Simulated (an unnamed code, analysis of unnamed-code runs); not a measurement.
# Al_N (−2) in a 54-atom cell of AlN (F-43m), part 2 of 2

Aim: the structure, spin and electronic states of Al_N in AlN (F-43m) with charge −2. The model is a cell of 54 host atoms with 1 N taken out and 1 Al put in.

unnamed code; plane-wave PAW DFT, PBE; relaxation and single points of a defect supercell at fixed charge in a uniform background.

So far: The structure; Relaxation, PBE.

## 3. Levels and charges at this geometry

Level of this step: plane-wave PAW DFT, PBE; single point of a charged defect supercell on the structure relaxed with PBE; PAW set soft_1 (unnamed code).

Defect states can disperse in a cell of this size, so the energy is taken again at a 2×2×2 shifted mesh, on the relaxed structure. This run also reports how far each state near the gap is spread.

The sampling is now a 2×2×2 shifted mesh.

The input, qm2.point/input.yaml:

```yaml
crystal:
  checkpoint: "../qm2.relax_smeared.run"
  host: checkpoint
total_charge: -2
basis:
  ecutwfc: 420
  xc_grid: 2
hamiltonian:
  xc: pbe
  pseudopotentials: { kind: paw, paw: { folder: soft_1 } }
kpoints:
  mp_grid: { grid: [2, 2, 2], shift: [0.5, 0.5, 0.5] }
scf:
  occupations: { method: fermi_dirac, width: 0.01 }
  max_iter: 80
output:
  forces: true
  eigenvalues: true
  charged_corrections:
    epsilon: 4.64
    static_epsilon: 8.51
    defect_position: [0.416667, 0.416667, 0.416667]
  eigenstates: { localisation: true }
  populations: true
  band_densities: [{ bands: [v1, v1] }, { bands: [c1, c1] }]
  write_density: true
  write_potential: true
  volumetric_format: npy
  elf: true
checkpoint:
  read: "../qm2.relax_smeared.run"
  write: "../qm2.point.run"
  compress: false
  write_wavefunctions: false
  write_every: 100000
```

On the command line:

```
dft run input.yaml --threads 4 --pin off --max-ram 7536MiB --backend cpu --events-out ev --progress --plain --runs-dir out
```

Numbers of over 12 decimals in the logs are rounded to 6 here.

The program printed:

```text
[...]
crystal.checkpoint: the structure is that of <dir>, a `relax` run, at its step 6: its result, under pbe at a charge of -2 e; 54 atoms read, 0 with a starting moment; crystal.structure_sha256 for this input is
[...]
Crystal: 54 atoms, lattice volume = 575.972 Å³
Basis set: ecut = 420 eV, 11191 PW (Γ), exchange–correlation on 128×128×128 points (8 copies of the dense FFT grid, shifted against one another)
Bands: 162, of which v1, the nominal top of the filled ones, is band 108 counted from 1 (107 counted from 0)
Symmetry: 1 space group operations
[...]
k-points: 4 of 8 (time reversal used)
[...]
iter 1 solved again at ethr=2.35e-4 eV; its pass at ethr=3.10e-3 eV (dr2=5.08e-1 eV) is discarded
[...]
SCF iter   8: F=-25075.597277 eV  HF=-25075.597277 eV  |F-HF|=6.53e-8  |Δ(HF+E_count)|=   4.37e-8  Δρ=3.82e-6  dr2=8.38e-8  ethr=4.63e-11  ⟨swp⟩=19.2  Hψ=5289  notcnv=0
SCF 1 converged in 8 iterations: F = -25075.597277 eV  dr2 = 8.38e-8
[...]
SCF converged after 8 iterations
Free energy (F): -25075.597277 eV
[...]
Internal energy: -25075.597277 eV  (E = F + TS)
E sigma→0 (E₀):  -25075.597277 eV
Entropy (-TS):   -0.000000 eV (-0.000 meV/atom)
Fermi energy:    10.273260 eV
[...]
--- Forces (eV/Å), atoms counted from 1 ---
  atom   1  Al    -0.00756614    -0.00706929    -0.00721439
  atom   2  N     -0.01266363    -0.01276520    -0.01268542
  [... 7 atoms left out ...]
  atom  10  N      0.17332112     0.09760103     0.09628344
  [... 1 atom left out ...]
  atom  12  N     -0.05686947    -0.15046310     0.06763957
  [... 3 atoms left out ...]
  atom  16  N     -0.05620801     0.06816021    -0.15002082
  [... 9 atoms left out ...]
  atom  26  N      0.09613377     0.09767434     0.17359920
  atom  27  Al    -0.17983160    -0.18174471    -0.18080867
  atom  28  Al     0.02060616     0.01938500     0.01985589
  atom  29  Al     0.15712904     0.15670632    -0.21420105
  [... 2 atoms left out ...]
  atom  32  N     -0.15067696     0.06904113    -0.05602180
  atom  33  Al     0.15689116    -0.21515928     0.15575475
  [... 11 atoms left out ...]
  atom  45  Al    -0.21483582     0.15784471     0.15693546
  [... 9 atoms left out ...]
  max |Σ_I F_I| component: 8.36e-6 eV/Å
--- Charged-cell corrections in eV (Makov–Payne, q = -2.000 e, ε = 4.640 of the electrons, 8.510 with the ions) ---
[...]
E_corr1          = +2.154614  (monopole, q²α_M/2εL)
  F Makov-Payne    = n/a  (the rows are of the electrons' constant alone; dft place-levels tells what screens the charge)
[...]
--- Band table (eV) ---
[...]
[... further k-points left out ...]
--- Löwdin populations: 54 sites ---
  site symbol       q [e]
     0     Al      1.9666
     1      N      6.0050
  [... 7 atoms left out ...]
     9      N      6.0168
  [... 1 atom left out ...]
    11      N      6.0184
  [... 3 atoms left out ...]
    15      N      6.0184
  [... 9 atoms left out ...]
    25      N      6.0168
    26     Al      2.2668
    27     Al      3.6954
    28     Al      2.2676
  [... 2 atoms left out ...]
    31      N      6.0184
    32     Al      2.2676
  [... 11 atoms left out ...]
    44     Al      2.2676
  [... 9 atoms left out ...]
  spilling = 0.007868 (of n_electrons = 216.000000)
--- Band densities, each state counted as filled ---
  window                                       electrons  max residual (eV)  cut levels
  bands: [v1, v1]                               2.000000            9.3e-10           1
  bands: [c1, c1]                               2.000000             1.5e-4           0
```

It took 51 s on 4 threads of Arm Neoverse N1, shared host; peak memory 1.9 GiB.

The column dr2 measures how far the density is from self-consistency, as an energy; F and HF (Harris–Foulkes) agree once it is small.

Under PBE at a 2×2×2 shifted mesh the largest force component on this structure is 0.27 eV/Å, so it isn't at rest in these settings.

States next to the filling edge at the first k-point, on the run's own zero (eigenstates.tsv). The participation number counts the atoms that a state is spread over, of 54; bands count from 0.

```
spin  band  energy (eV)  occupation  participation  largest share on  share
both   102        6.558        2.00           13.4              Al28   0.22
both   103        6.646        2.00           19.0               N36   0.12
both   104        6.646        2.00           19.0               N48   0.11
both   105        9.775        2.00            8.4              Al28   0.27
both   106       10.135        2.00            7.8              Al28   0.28
both   107       10.135        2.00            7.8              Al28   0.28
both   108       10.786        0.00           44.0              Al27   0.05
both   109       11.063        0.00           45.1               Al7   0.05
both   110       11.064        0.00           45.1              Al33   0.05
both   111       11.386        0.00           39.9              Al27   0.07
both   112       11.842        0.00           43.3              Al29   0.05
```

Under PBE at the first k-point of a 2×2×2 shifted mesh, the highest filled state is spread over 8 of 54 atoms, and the lowest empty one, 0.65 eV above it, is spread over 44 of 54 atoms.

Löwdin populations of the atoms near the centre, and their excess over far atoms of the same element, which can also hold differences between inequivalent host sites (the log counts sites from 0):

```
atom  distance from the centre (Å)  electrons  excess
Al28                          0.00      3.695   1.722
Al27                          2.18      2.267   0.293
Al33                          2.18      2.268   0.294
Al29                          2.18      2.268   0.294
Al45                          2.18      2.268   0.294
 N10                          3.22      6.017   0.012
 N16                          3.22      6.018   0.013
 N26                          3.22      6.017   0.012
```

Smooth density of the highest filled band in the ac plane at fractional y = 0.417, through the centre, with atoms of N and Al within 0.45 Å of it.

Ten steps, logarithmic in the rise over the least value, from '0' (0.00 Å⁻³) to '9' (0.12 Å⁻³), each cell a mean:
```
10000001122321000001355431
31000001232211000000123333
54100000233321000000011235
76300000135421000000000136
89532111125531000011000025
56885211246531000011000012
15996312136752100001110000
13675235432443100000000000
01232367765211000000000000
00002578987531000000000000
00013578998643100110000000
11113568998754311231111111
33421467775555531354332212
45552246652257763267554323
34563135543368886346454322
22233124455579997523323322
11011113445678998631111111
00000002334567887531110000
00000000112456665322110000
00000000122123432355310000
00000000245411211588510000
00100000135631001589631000
00010000124421001355885310
00000001124431000113787521
```
Columns run along a (9.3 Å), rows up along c (9.3 Å). Atoms in or near the plane, at fractional coordinates: N at (0.08, 0.08), N at (0.07, 0.42), N at (0.07, 0.76), N at (0.42, 0.07), Al at (0.42, 0.42), N at (0.42, 0.76), N at (0.76, 0.07), N at (0.76, 0.42), N at (0.75, 0.75).

Smooth density of the lowest empty band in the ac plane at fractional y = 0.417, through the centre, with atoms of N and Al within 0.45 Å of it.

Ten steps, logarithmic in the rise over the least value, from '0' (0.03 × 1e-2 Å⁻³) to '9' (2.61 × 1e-2 Å⁻³), each cell a mean:
```
55412454322333466653210135
44433455420012455554210023
22345554433001344322322101
23234553256411233334432200
45642443267741123567743211
46884233379852232578863332
35886333369973454368863344
53465444336763466435652356
65323345542222467642333466
65422235565322456654223456
54322234566554345543212345
33311334456665422343211233
55752245544566531576541014
67995246652256641599874003
57997346775246653479875312
34576436777545665346644332
32223334677654555432213444
43344544455544444433444555
54345654333333323432455555
56424554356312222454245543
68852453479841222578524431
69985343279973343379842333
68987433257753455446652245
66765554335753566643442245
```
Columns run along a (9.3 Å), rows up along c (9.3 Å). Atoms in or near the plane, at fractional coordinates: N at (0.08, 0.08), N at (0.07, 0.42), N at (0.07, 0.76), N at (0.42, 0.07), Al at (0.42, 0.42), N at (0.42, 0.76), N at (0.76, 0.07), N at (0.76, 0.42), N at (0.75, 0.75).

Electrostatic potential energy in the ac plane at fractional y = 0.417, through the centre, with atoms of N and Al within 0.45 Å of it. With pseudopotentials it is smooth inside the atoms' cores, unlike the true potential.

Ten even steps from '_' (-40 eV) to '@' (12 eV), each cell a mean:
```
**##%%@@@@%%##******%%%%@@@@%%********%%@@@@@@%%****
**##%%@@@@@@%%##****##@@@@@@@@%%******%%@@@@@@@@##**
##%%%%@@@@@@@@%%%%##%%@@@@@@@@@@%%####%%@@@@@@@@@@%%
****%%@@@@@@@@@@%%****%%@@@@@@@@@@%%##%%@@@@@@@@@@@@
==..::##@@@@@@@@%%--..--##@@@@@@@@##--::**@@@@@@@@%%
++____--%%%%%%%%%%++____--%%@@%%@@##::____**@@@@%%%%
##==..::##%%##**####==..--##%%####%%++..__==%%%%####
########%%%%##****##%%####%%##******####++**%%##****
**##%%@@@@@@%%##**##%%@@@@@@%%******##%%@@@@@@%%****
****%%@@@@@@@@%%##%%@@@@@@@@@@##******%%@@@@@@@@##**
####%%@@@@@@@@@@%%%%%%@@@@@@@@@@%%####%%@@@@@@@@@@%%
####%%@@@@@@@@@@######%%@@@@@@@@@@%%####@@@@@@@@@@@@
==::==%%@@@@@@@@####%%####@@@@@@@@%%==::==%%@@@@@@%%
==____==%%@@@@@@####@@@@####@@@@@@%%==____==%%@@@@%%
##::__::##%%%%%%%%##%%@@%%##%%%%%%%%##::__::##%%####
####++++##%%######%%########%%%%########++++####****
**##%%@@@@%%******##%%%%##%%%%%%******##%%@@@@##****
**##%%@@@@@@##****##%%@@@@@@@@@@##****##%%@@@@%%##**
####%%@@@@@@@@%%####%%@@@@@@@@@@@@%%####%%@@@@@@@@%%
%%##%%@@@@@@@@@@%%%%%%@@@@@@@@@@@@@@%%%%@@@@@@@@@@@@
++::--##@@@@@@@@%%++--**@@@@@@@@@@%%++--**@@@@@@@@@@
**____::##@@%%%%%%--__..++@@@@%%@@%%--____++%%%%%%@@
##==__..++%%######**..__::##%%####%%**..__::########
####**++##%%******##**--==####******##**--==####****
```
Columns run along a (9.3 Å; values clipped at the 3rd and 97th percentile), rows up along c (9.3 Å). Atoms in or near the plane, at fractional coordinates: N at (0.08, 0.08), N at (0.07, 0.42), N at (0.07, 0.76), N at (0.42, 0.07), Al at (0.42, 0.42), N at (0.42, 0.76), N at (0.76, 0.07), N at (0.76, 0.42), N at (0.75, 0.75).

## 4. Another attempt

The same state is set up once more, with less care.

The cell differs from the one that the last finished run ended in (a 9.339 → 7.471 Å, b 9.339 → 7.471 Å, c 9.339 → 7.471 Å).

The input, qm2.try0/input.yaml:

```yaml
crystal:
  lattice:
    - [0.0, 5.2829995, 5.2829995]
    - [5.2829995, 0.0, 5.2829995]
    - [5.2829995, 5.2829995, 0.0]
  atoms:
    - { symbol: Al, position: [0.00027053, -1.839e-05, 0.00010262] }
    - { symbol: "N", position: [0.08385818, 0.08353892, 0.08367771] }
    - { symbol: Al, position: [0.00028273, -9.321e-05, 0.33334435] }
    - { symbol: "N", position: [0.0838612, 0.08354039, 0.41579925] }
    - { symbol: Al, position: [0.00026767, -2.138e-05, 0.66652135] }
    - { symbol: "N", position: [0.08307438, 0.08279004, 0.75050299] }
    - { symbol: Al, position: [0.00026953, 0.33320551, 6.584e-05] }
    - { symbol: "N", position: [0.08386, 0.4156655, 0.08367987] }
    - { symbol: Al, position: [0.00027256, 0.3332084, 0.33334201] }
    - { symbol: "N", position: [0.0726676, 0.41625776, 0.41636719] }
    - { symbol: Al, position: [0.00320302, 0.33373194, 0.66497038] }
    - { symbol: "N", position: [0.07265649, 0.41625071, 0.76159797] }
    - { symbol: Al, position: [0.00027231, 0.6663885, 0.00010947] }
    - { symbol: "N", position: [0.08307605, 0.75038192, 0.08291346] }
    - { symbol: Al, position: [0.00318695, 0.66484946, 0.33385704] }
    - { symbol: "N", position: [0.07267573, 0.76143398, 0.41638132] }
    - { symbol: Al, position: [0.00319024, 0.66484269, 0.66498268] }
    - { symbol: "N", position: [0.08307535, 0.7503779, 0.75050643] }
    - { symbol: Al, position: [0.33352074, -7.573e-05, 8.615e-05] }
    - { symbol: "N", position: [0.41597674, 0.0835444, 0.08367901] }
    - { symbol: Al, position: [0.33352329, -6.902e-05, 0.33334514] }
    - { symbol: "N", position: [0.41655477, 0.07232789, 0.41637763] }
    - { symbol: Al, position: [0.33401943, 0.00290878, 0.66497174] }
    - { symbol: "N", position: [0.41654612, 0.07231517, 0.76162777] }
    - { symbol: Al, position: [0.33352098, 0.33321308, 8.586e-05] }
    - { symbol: "N", position: [0.4165398, 0.41626889, 0.07247711] }
    - { symbol: Al, position: [0.32168637, 0.3213463, 0.32149217] }
    - { symbol: Al, position: [0.41697597, 0.41649608, 0.41673208] }
    - { symbol: Al, position: [0.32166454, 0.32133323, 0.70240141] }
    - { symbol: "N", position: [0.41654075, 0.41625297, 0.76162446] }
    - { symbol: Al, position: [0.33401982, 0.66485769, 0.00301389] }
    - { symbol: "N", position: [0.41654257, 0.76145731, 0.07248269] }
    - { symbol: Al, position: [0.32169709, 0.70218454, 0.32150057] }
    - { symbol: "N", position: [0.41655073, 0.76146273, 0.41638657] }
    - { symbol: Al, position: [0.33401825, 0.66484263, 0.66498323] }
    - { symbol: "N", position: [0.41609268, 0.75017864, 0.7502968] }
    - { symbol: Al, position: [0.66669676, -1.871e-05, 9.745e-05] }
    - { symbol: "N", position: [0.75067373, 0.08279326, 0.0829046] }
    - { symbol: Al, position: [0.66514686, 0.00291677, 0.33384977] }
    - { symbol: "N", position: [0.76183036, 0.07230117, 0.41637082] }
    - { symbol: Al, position: [0.66514128, 0.00292113, 0.66496076] }
    - { symbol: "N", position: [0.75067368, 0.08278814, 0.75050446] }
    - { symbol: Al, position: [0.66514197, 0.33373617, 0.00304009] }
    - { symbol: "N", position: [0.76181162, 0.41625156, 0.07244974] }
    - { symbol: Al, position: [0.70262937, 0.32132597, 0.32145791] }
    - { symbol: "N", position: [0.76181391, 0.41624777, 0.41636897] }
    - { symbol: Al, position: [0.66513917, 0.33372886, 0.66496301] }
    - { symbol: "N", position: [0.75046942, 0.4158112, 0.75029689] }
    - { symbol: Al, position: [0.66514564, 0.66483976, 0.00303522] }
    - { symbol: "N", position: [0.75067006, 0.75038264, 0.08291212] }
    - { symbol: Al, position: [0.66514777, 0.66483621, 0.33385735] }
    - { symbol: "N", position: [0.75046576, 0.75017577, 0.41593215] }
    - { symbol: Al, position: [0.66687336, 0.66658612, 0.66670567] }
    - { symbol: "N", position: [0.7504667, 0.75017374, 0.75030152] }
  host:
    repeats: [3, 3, 3]
    atoms:
      - { symbol: Al, position: [0.0, 0.0, 0.0] }
      - { symbol: "N", position: [0.25, 0.25, 0.25] }
total_charge: -2
basis:
  ecutwfc: 420
  xc_grid: 2
hamiltonian:
  xc: pbe
  pseudopotentials: { kind: paw, paw: { folder: soft_1 } }
kpoints:
  mp_grid: { grid: [1, 1, 1] }
scf:
  occupations: { method: fermi_dirac, width: 0.01 }
  max_iter: 75
output:
  forces: true
  eigenvalues: true
  charged_corrections:
    epsilon: 4.64
    static_epsilon: 8.51
    defect_position: [0.416667, 0.416667, 0.416667]
```

The program printed:

```text
[...]
Crystal: 54 atoms, lattice volume = 294.898 Å³
Basis set: ecut = 420 eV, 5769 PW (Γ), exchange–correlation on 100×100×100 points (8 copies of the dense FFT grid, shifted against one another)
Bands: 162, of which v1, the nominal top of the filled ones, is band 108 counted from 1 (107 counted from 0)
Symmetry: 1 space group operations
[...]
k-points: 1
[...]
SCF iter   1: F=—  HF=-24896.290880 eV  |F-HF|=—  |Δ(HF+E_count)|=         —  Δρ=3.15e-1  dr2=2.44e2  ethr=3.10e-3  ⟨swp⟩=12.0  Hψ=1247  notcnv=0  defer=9
[...]
SCF iter   5: F=—  HF=-24787.031515 eV  |F-HF|=—  |Δ(HF+E_count)|=   3.55e-3  Δρ=6.12e-4  dr2=1.73e-3  ethr=1.11e-5  ⟨swp⟩=4.0  Hψ=235  notcnv=0  defer=11
automatic band count: iteration 5 solves 125 bands in place of 162: the levels show a gap, and the empty bands left out lie too high to hold charge; the band table lists the bands solved (type scf.n_extra_bands for more)
SCF iter   6: F=—  HF=-24787.031155 eV  |F-HF|=—  |Δ(HF+E_count)|=   3.60e-4  Δρ=1.44e-4  dr2=1.04e-4  ethr=8.01e-7  ⟨swp⟩=2.0  Hψ=196  notcnv=0  defer=11
[...]
SCF iter  10: F=-24787.030835 eV  HF=-24787.030835 eV  |F-HF|=5.35e-9  |Δ(HF+E_count)|=   4.41e-8  Δρ=1.67e-6  dr2=8.18e-9  ethr=4.63e-11  ⟨swp⟩=22.0  Hψ=719  notcnv=0
SCF 1 converged in 10 iterations: F = -24787.030835 eV  dr2 = 8.18e-9
[...]
SCF converged after 10 iterations
Free energy (F): -24787.030835 eV
[...]
Internal energy: -24787.030835 eV  (E = F + TS)
E sigma→0 (E₀):  -24787.030835 eV
Fermi energy:    21.332132 eV
[...]
--- Forces (eV/Å), atoms counted from 1 ---
  atom   1  Al     0.14514709     0.14511770     0.14580540
  atom   2  N      0.26648306     0.26334149     0.26435444
  [... 7 atoms left out ...]
  atom  10  N      2.60249549     2.05569274     2.05420034
  [... 1 atom left out ...]
  atom  12  N     -2.05460600    -2.60504913     2.05259096
  [... 3 atoms left out ...]
  atom  16  N     -2.05527721     2.05593077    -2.60137789
  [... 9 atoms left out ...]
  atom  26  N      2.05367702     2.05323361     2.60491432
  atom  27  Al    -1.02521166    -1.02784494    -1.02736034
  atom  28  Al    -0.00498918     0.01128594     0.00023984
  atom  29  Al     1.02744667     1.02991579    -1.02665005
  [... 2 atoms left out ...]
  atom  32  N     -2.60422335     2.05460551    -2.05384201
  atom  33  Al     1.02666311    -1.02808505     1.02445742
  [... 11 atoms left out ...]
  atom  45  Al    -1.02988826     1.03269784     1.02686361
  [... 9 atoms left out ...]
  max |Σ_I F_I| component: 2.63e-5 eV/Å
[...]
E_corr1          = +2.693268  (monopole, q²α_M/2εL)
[...]
--- Band table (eV) ---
[...]
```

Wall time 5.2 s (4 threads); peak memory 0.43 GiB.

The run finished. A setting was moved off its sound value on purpose, so it serves as a test and not as the result.

The fault put into the input: a lattice far too small.

What was changed: crystal.lattice.

From the caveats of place-levels on the PBE run of this state at a 2×2×2 shifted mesh, each cut to its opening words:

- charge −2: it parts from the run that its charge is read beside by 2 carriers, of which the mean alone is read, by its potential at epsilon 4.64, taken for that of held [...]
- charge −2: a band-filling correction moves a carrier to the host's band edge, which changes its energy by -0.604 eV
- charge −2: its alignment with the host at atomic sites is doubtful: the mean over the far sites moves by +0.3437 eV from their farther parts to their nearer, more than [...]
- charge −2: the host's ions (past the first shell or, of a walk that freed a part, those that it held) aren't shown at rest: they stand up to 0.105 Å off their sites, 2.06 [...]

## 5. Results

```json
{
  "charge": "−2",
  "total moment": "none, the run has no spin polarisation",
  "energy gained in the first finished relaxation of this state as set up": "7.02 eV, from the randomly displaced start",
  "largest displacement from the ideal sites": "0.27 Å",
  "neighbours of Al28": "Al 2.18, Al 2.18, Al 2.18, Al 2.18, N 3.22, N 3.22, N 3.22, N 3.22, N 3.22, N 3.22, N 3.22, N 3.22, N 3.22, N 3.22 Å",
  "move of Al28 off its site": "0.00 Å",
  "highest filled state at the first k-point": "spread over 8 of 54 atoms",
  "lowest empty state at the first k-point": "0.65 eV above it, spread over 44 of 54 atoms"
}
```

At charge −2 the cell relaxes by 7.02 eV from its start (a figure that depends in part on that start) in its first finished relaxation; after the last one (PBE) atoms stand up to 0.27 Å from the ideal sites; at the first k-point the highest filled state is spread over 8 of 54 atoms and the lowest empty one lies 0.65 eV above it. place-levels (PBE) holds charge −2 at 0 μB (lowest) and 2 μB (0.29 eV over the lowest), and puts (−1/−2) at 3.40 eV (with band filling) above the valence top, with a gap of 3.31 eV. The energy fell by 7.016 eV from the randomly displaced start; against the sites as typed, Al45 ends farthest off, by 0.27 Å. Against a neutral run at the same places, place-levels reads the difference in charge as narrow (1.31 Å where it is widest against the cell, wide from 1.32 Å); the carrier so read can be that of either run. Under PBE at a 2×2×2 shifted mesh, the place-levels run that reads this state adds a band-filling term of -0.60 eV, which it does where it finds carriers beyond a band edge of the host. What this leaves open: PBE makes the gap too small and tends to spread out bound carriers; force components of up to 0.27 eV/Å remain in a run at the final settings.

[Logs are printed without paths, hosts, clocks, repeated set-up lines and the standing remarks that a program may print on its own settings, such as how far it seeks lower states.]

[Hosts, paths, dates, database ids (printed as entryN), source tags and the programs' standing remarks are cut or masked in the printed files.]

[A defect's name tells the site on which it was built; relaxed atoms can leave that site.]

[For some hosts the program warned that the k-mesh of the response run may be too coarse for force constants and the static dielectric constant; such warnings are not shown here.]
